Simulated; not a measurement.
## CaO (Lime): convergence and level of theory in optics

Aim: to see which settings the spectrum of CaO (Lime) depends on, and what each costs.

Calculated with an electronic-structure code; DFT, PBE, plane-wave PAW, default files, scalar-relativistic, independent-particle optical response without local fields.

### Step 1. The structure

Symmetry: Fm-3m, No. 225, cubic system. Conventional cell: a = 4.813 Å, b = 4.813 Å, c = 4.813 Å, α = 90.00°, β = 90.00°, γ = 90.00°. Ca has 6 O at 2.41 Å nearest. Nearest to O lie 6 Ca at 2.41 Å. Farther neighbours and most contacts between anions are not listed.

### Step 2. Spectrum

With the density converged, the vertical transitions are summed over the zone.

File input.yaml:

```yaml
crystal:
  lattice:
    - [0.0, 2.4065, 2.4065]
    - [2.4065, 0.0, 2.4065]
    - [2.4065, 2.4065, 0.0]
  atoms:
    - { symbol: Ca, position: [0.0, 0.0, 0.0] }
    - { symbol: O, position: [0.5, 0.5, 0.5] }
kpoints:
  mp_grid: { grid: [8, 8, 8] }
scf:
  occupations: { method: fixed }
hamiltonian:
  xc: pbe
  pseudopotentials: { kind: paw }
output:
  optics:
    e_range: [0, 22]
    de: 0.05
    sigma: 0.15
    nscf_kmesh: { grid: [12, 12, 12] }
    bands: { spectra_wanted_up_to: 22 }
```

Started as:

```sh
$ dft run input.yaml --threads 4 --pin off --max-ram 8192MiB --backend cpu --events-out ev --progress --plain --runs-dir out
```

Numbers of over 12 decimals in the logs are rounded to 6 here.

What it wrote:

```text
[...]
Crystal: 2 atoms, lattice volume = 27.873 Å³
Basis set: ecut = 420 eV, 537 PW (Γ)
Bands: 12, of which v1, the nominal top of the filled ones, is band 8 counted from 1 (7 counted from 0)
[...]
Space group: Fm-3m (ITA 225), of the structure as read, at distance tolerance 3.0e-5 Å
k-points: 29 of 512
[...]
preconditioner: auto → none  [insulator: Δε(μ)=3.655 eV  Ē_g=18.096 eV  n_scr=8 (ndim 8)  ℏωp=26.3 eV  f_vac=0.000  ε∞_Penn≈3.1]
[...]
SCF 1 converged in 10 iterations: F = -2387.721763 eV  dr2 = 1.43e-13
[...]
SCF converged after 10 iterations
Free energy (F): -2387.721763 eV
[...]
Fermi energy:    7.648918 eV
[...]
(head of the table of spectra)
# eps_inf(xx yy zz) = 3.919342 3.919342 3.919342
# eps_inf_bands = all
# eps_inf_summed_bands(xx yy zz) = 3.878211 3.878211 3.878211
# eps_inf_completed(xx yy zz) = 3.919342 3.919342 3.919342
# k_sum = mesh_cells
# eps2_relative_error = 0.0013
# eps_inf_relative_error = 0.0039
# f_sum_n_eff(xx yy zz) = 10.607034 10.607034 10.607034 of n_electrons = 16.000000
# f_sum_n_eff_momentum_only(xx yy zz) = 9.757424 9.757424 9.757424
# n_bands = 26
# n_bands_set_by = photon_energy
# valid_up_to_ev = 27.485161
# evaluated_top_ev = 75.400000
# all_electron_strengths = true
# band_completion = completed
# lanczos_steps = 6
# wanted_up_to_ev = 22.000000
# change_inside_cells = 0.0005 (estimated)
```

It took 4 s on 4 threads of Intel Xeon Platinum 8488C (Sapphire Rapids), shared host; peak memory 0.63 GiB; 13 s of CPU time.

Read-outs, printed or worked out from the files:

```
electronic dielectric constant ε∞, mean over x, y and z (by symmetry where fewer were run) : 3.919
absorption onset, first axis (α over 10⁴ cm⁻¹, or the direct gap if that lies higher)      : 4.030 eV
main peak of Im epsilon, first axis                                                        : 9.514 eV
centre of weight of the strongest loss peak in the window                                  : 12.06 eV
least direct gap on the mesh                                                               : 4.030 eV
bands summed                                                                               : 26
spectra valid up to                                                                        : 27.49 eV
program's estimate of the k-sum error in Im epsilon                                        : 0.13 %
electrons in the f-sum                                                                     : 10.61
```

The Im ε, any direction has structure finer than the step of the table below, so its rows give means over 0.5 eV, whole bins alone (the curve runs from 0 to 22 eV). Peaks (eV: height): 8.40: 6.01, 9.50: 7.28, 14.95: 1.99.

The Im ε, any direction by photon energy; means over each step:

```csv
photon energy (eV),"Im ε, any direction"
3.5,1.2e-4
4.0,0.370
4.5,1.49
5.0,2.24
5.5,2.74
6.0,3.21
6.5,3.33
7.0,3.31
7.5,3.53
8.0,4.93
8.5,5.70
9.0,4.93
9.5,6.93
10.0,4.57
10.5,2.65
11.0,1.60
11.5,0.561
12.0,0.392
12.5,0.386
13.0,0.385
13.5,0.334
14.0,0.396
14.5,0.663
15.0,1.77
15.5,1.36
16.0,1.15
16.5,1.15
17.0,1.01
17.5,0.892
18.0,0.760
18.5,1.19
19.0,0.906
19.5,0.639
20.0,0.548
20.5,0.520
21.0,0.552
21.5,0.464
```

### Step 3. Sum at the mesh points, 12×12×12

Without k·p interpolation the sum runs over the mesh points alone, as most programs do it; it is cheaper and noisier.

input.yaml: that of step 2 with these lines changed.

```diff
@@ -21,2 +21,3 @@
     nscf_kmesh: { grid: [12, 12, 12] }
+    kdotp_interpolation: "off"
     bands: { spectra_wanted_up_to: 22 }
```

What it wrote:

```text
[...]
Crystal: 2 atoms, lattice volume = 27.873 Å³
Basis set: ecut = 420 eV, 537 PW (Γ)
Bands: 12, of which v1, the nominal top of the filled ones, is band 8 counted from 1 (7 counted from 0)
[...]
k-points: 29 of 512
[...]
SCF 1 converged in 10 iterations: F = -2387.721763 eV  dr2 = 1.43e-13
[...]
SCF converged after 10 iterations
Free energy (F): -2387.721763 eV
[...]
Fermi energy:    7.648918 eV
[...]
(head of the table of spectra)
# eps_inf(xx yy zz) = 3.919301 3.919301 3.919301
# eps_inf_bands = all
# eps_inf_summed_bands(xx yy zz) = 3.878170 3.878170 3.878170
# eps_inf_completed(xx yy zz) = 3.919301 3.919301 3.919301
# k_sum = mesh_points (output.optics.kdotp_interpolation: off)
# eps_inf_relative_error = 0.0039
# f_sum_n_eff(xx yy zz) = 10.603882 10.603882 10.603882 of n_electrons = 16.000000
# f_sum_n_eff_momentum_only(xx yy zz) = 9.755401 9.755401 9.755401
# n_bands = 26
# n_bands_set_by = photon_energy
# valid_up_to_ev = 27.485161
# evaluated_top_ev = 75.100000
# all_electron_strengths = true
# band_completion = completed
# lanczos_steps = 6
# wanted_up_to_ev = 22.000000
```

Run time: 2.6 s. Hardware: 4 threads; peak memory 0.38 GiB; 8.2 s of CPU time.

Numbers from this step:

- centre of weight of the strongest loss peak in the window: 12.13 eV
- electrons in the f-sum: 10.60

The sum runs over mesh points 0.19 Å⁻¹ apart with no interpolation, so peaks are partly noise of the mesh and static values carry its error.

The Im ε has structure finer than the step of the table below, so its rows give means over 0.5 eV, whole bins alone (the curve runs from 0 to 22 eV). Peaks (eV: height): base run 8.40: 6.01, 9.50: 7.28, 14.95: 1.99; sum at the mesh points, 12×12×12 8.60: 6.12, 9.50: 7.84, 15.05: 2.07.

The runs together. The Im ε by photon energy; means over each step:

| photon energy (eV) | base run | sum at the mesh points, 12×12×12 |
| --- | --- | --- |
| 3.5 | 1.2e-4 | 4.6e-4 |
| 4.0 | 0.370 | 0.340 |
| 4.5 | 1.49 | 1.61 |
| 5.0 | 2.24 | 2.22 |
| 5.5 | 2.74 | 2.60 |
| 6.0 | 3.21 | 3.33 |
| 6.5 | 3.33 | 3.29 |
| 7.0 | 3.31 | 3.19 |
| 7.5 | 3.53 | 3.68 |
| 8.0 | 4.93 | 4.99 |
| 8.5 | 5.70 | 5.65 |
| 9.0 | 4.93 | 4.81 |
| 9.5 | 6.93 | 7.08 |
| 10.0 | 4.57 | 4.46 |
| 10.5 | 2.65 | 2.71 |
| 11.0 | 1.60 | 1.60 |
| 11.5 | 0.561 | 0.501 |
| 12.0 | 0.392 | 0.485 |
| 12.5 | 0.386 | 0.274 |
| 13.0 | 0.385 | 0.484 |
| 13.5 | 0.334 | 0.267 |
| 14.0 | 0.396 | 0.430 |
| 14.5 | 0.663 | 0.666 |
| 15.0 | 1.77 | 1.81 |
| 15.5 | 1.36 | 1.37 |
| 16.0 | 1.15 | 1.08 |
| 16.5 | 1.15 | 1.18 |
| 17.0 | 1.01 | 0.963 |
| 17.5 | 0.892 | 0.931 |
| 18.0 | 0.760 | 0.705 |
| 18.5 | 1.19 | 1.28 |
| 19.0 | 0.906 | 0.812 |
| 19.5 | 0.639 | 0.724 |
| 20.0 | 0.548 | 0.519 |
| 20.5 | 0.520 | 0.476 |
| 21.0 | 0.552 | 0.626 |
| 21.5 | 0.464 | 0.412 |

ε∞ stays at 3.92, the least direct gap stays at 4.03 eV and the centre of weight of the strongest loss peak stays at 12.1 eV, in 66 % of the base run's time.

### Step 4. Norm-conserving files

Against step 2, at the same geometry, the potentials and the cutoff change.

Another family of potentials for the same physics.

This step: DFT, PBE, plane waves, norm-conserving files, scalar-relativistic, independent-particle optical response without local fields.

input.yaml: that of step 3 with these lines changed.

```diff
@@ -14,3 +14,3 @@
   xc: pbe
-  pseudopotentials: { kind: paw }
+  pseudopotentials: { kind: nc }
 output:
@@ -21,3 +21,2 @@
     nscf_kmesh: { grid: [12, 12, 12] }
-    kdotp_interpolation: "off"
     bands: { spectra_wanted_up_to: 22 }
```

The cutoff isn't typed and follows the default for these files.

What it wrote:

```text
[...]
Crystal: 2 atoms, lattice volume = 27.873 Å³
Basis set: ecut = 1240 eV, 2733 PW (Γ)
Bands: 12, of which v1, the nominal top of the filled ones, is band 8 counted from 1 (7 counted from 0)
[...]
k-points: 29 of 512
[...]
SCF 1 converged in 8 iterations: F = -1521.088163 eV  dr2 = 1.15e-8
[...]
SCF converged after 8 iterations
Free energy (F): -1521.088163 eV
[...]
Fermi energy:    7.739415 eV
[...]
(head of the table of spectra)
# eps_inf(xx yy zz) = 3.926960 3.926960 3.926960
# eps_inf_bands = all
# eps_inf_summed_bands(xx yy zz) = 3.888890 3.888890 3.888890
# eps_inf_completed(xx yy zz) = 3.926960 3.926960 3.926960
# k_sum = mesh_cells
# eps2_relative_error = 0.0013
# eps_inf_relative_error = 0.0039
# f_sum_n_eff(xx yy zz) = 10.785223 10.785223 10.785223 of n_electrons = 16.000000
# f_sum_n_eff_momentum_only(xx yy zz) = 15.856626 15.856626 15.856626
# n_bands = 26
# n_bands_set_by = photon_energy
# valid_up_to_ev = 27.461391
# evaluated_top_ev = 75.350000
# band_completion = completed
# lanczos_steps = 11
# wanted_up_to_ev = 22.000000
# change_inside_cells = 0.0005 (estimated)
```

Wall time 8.8 s (4 threads); peak memory 0.77 GiB.

This step gave:

| Property | Result |
| --- | --- |
| electronic dielectric constant ε∞, mean over x, y and z (by symmetry where fewer were run) | 3.927 |
| absorption onset, first axis (α over 10⁴ cm⁻¹, or the direct gap if that lies higher) | 4.026 eV |
| main peak of Im epsilon, first axis | 9.509 eV |
| centre of weight of the strongest loss peak in the window | 12.04 eV |
| least direct gap on the mesh | 4.026 eV |
| spectra valid up to | 27.46 eV |
| electrons in the f-sum | 10.79 |

The Im ε has structure finer than the step of the table below, so its rows give means over 0.5 eV, whole bins alone (the curve runs from 0 to 22 eV). Peaks (eV: height): base run 8.40: 6.01, 9.50: 7.28, 14.95: 1.99; norm-conserving files 8.40: 6.01, 9.50: 7.31, 14.95: 1.98.

The runs together. Table of Im ε by photon energy; means over each step:

| photon energy (eV) | base run | norm-conserving files |
| --- | --- | --- |
| 3.5 | 1.2e-4 | 1.4e-4 |
| 4.0 | 0.370 | 0.378 |
| 4.5 | 1.49 | 1.49 |
| 5.0 | 2.24 | 2.24 |
| 5.5 | 2.74 | 2.73 |
| 6.0 | 3.21 | 3.20 |
| 6.5 | 3.33 | 3.31 |
| 7.0 | 3.31 | 3.30 |
| 7.5 | 3.53 | 3.53 |
| 8.0 | 4.93 | 4.95 |
| 8.5 | 5.70 | 5.69 |
| 9.0 | 4.93 | 4.97 |
| 9.5 | 6.93 | 6.95 |
| 10.0 | 4.57 | 4.53 |
| 10.5 | 2.65 | 2.65 |
| 11.0 | 1.60 | 1.57 |
| 11.5 | 0.561 | 0.547 |
| 12.0 | 0.392 | 0.391 |
| 12.5 | 0.386 | 0.387 |
| 13.0 | 0.385 | 0.387 |
| 13.5 | 0.334 | 0.335 |
| 14.0 | 0.396 | 0.397 |
| 14.5 | 0.663 | 0.670 |
| 15.0 | 1.77 | 1.76 |
| 15.5 | 1.36 | 1.36 |
| 16.0 | 1.15 | 1.15 |
| 16.5 | 1.15 | 1.16 |
| 17.0 | 1.01 | 1.01 |
| 17.5 | 0.892 | 0.895 |
| 18.0 | 0.760 | 0.762 |
| 18.5 | 1.19 | 1.20 |
| 19.0 | 0.906 | 0.904 |
| 19.5 | 0.639 | 0.642 |
| 20.0 | 0.548 | 0.552 |
| 20.5 | 0.520 | 0.529 |
| 21.0 | 0.552 | 0.561 |
| 21.5 | 0.464 | 0.468 |

ε∞ hardly moves (3.919 to 3.927), the least direct gap stays at 4.03 eV, the onset stays at 4.03 eV and the main peak stays at 9.51 eV, at 2.2 times the base run's time.

### Step 5. The ladder

Times are for 4 threads of Intel Xeon Platinum 8488C (Sapphire Rapids), shared host. The runs compared:

```
no.                                                 run  centre of weight of the strongest loss peak in the window (eV)  electronic dielectric constant ε∞, mean over x, y and z (by symmetry where fewer were run)  least direct gap on the mesh (eV)   time  memory (GiB)
  1                                            spectrum                                                           12.06                                                                                       3.919                              4.030    4 s          0.63
  2  sum at the mesh points, 12×12×12 (k not converged)                                                           12.13                                                                                       3.919                              4.030  2.6 s          0.38
  3                               norm-conserving files                                                           12.04                                                                                       3.927                              4.026  8.8 s          0.77
```

### Step 6. Outcome

| Quantity | Value |
| --- | --- |
| electronic dielectric constant ε∞, mean over x, y and z (by symmetry where fewer were run) (independent particles) | 3.92 |
| absorption onset, first axis (α over 10⁴ cm⁻¹, or the direct gap if that lies higher) | 4.03 eV |
| main peak of Im epsilon, first axis | 9.51 eV |
| centre of weight of the strongest loss peak in the window, first axis | 12.1 eV |

In words: ε∞ changes by under 1 % in “norm-conserving files” and “sum at the mesh points, 12×12×12”. Lines 0.15 eV wide carry a tail of absorption under the direct gap, past the threshold already at 3.94 eV. Excitons and phonon-assisted transitions are missing, and so are local fields; PBE gaps are as a rule too small, which pulls the onset down and ε∞ up. In the base run ε includes the program's bounded estimate of what the bands above those summed add.

[Logs are printed without paths, hosts, clocks, repeated set-up lines and the standing remarks that a program may print on its own settings, such as how far it seeks lower states.]

[Hosts, paths, dates, database ids (printed as entryN), source tags and the programs' standing remarks are cut or masked in the printed files.]
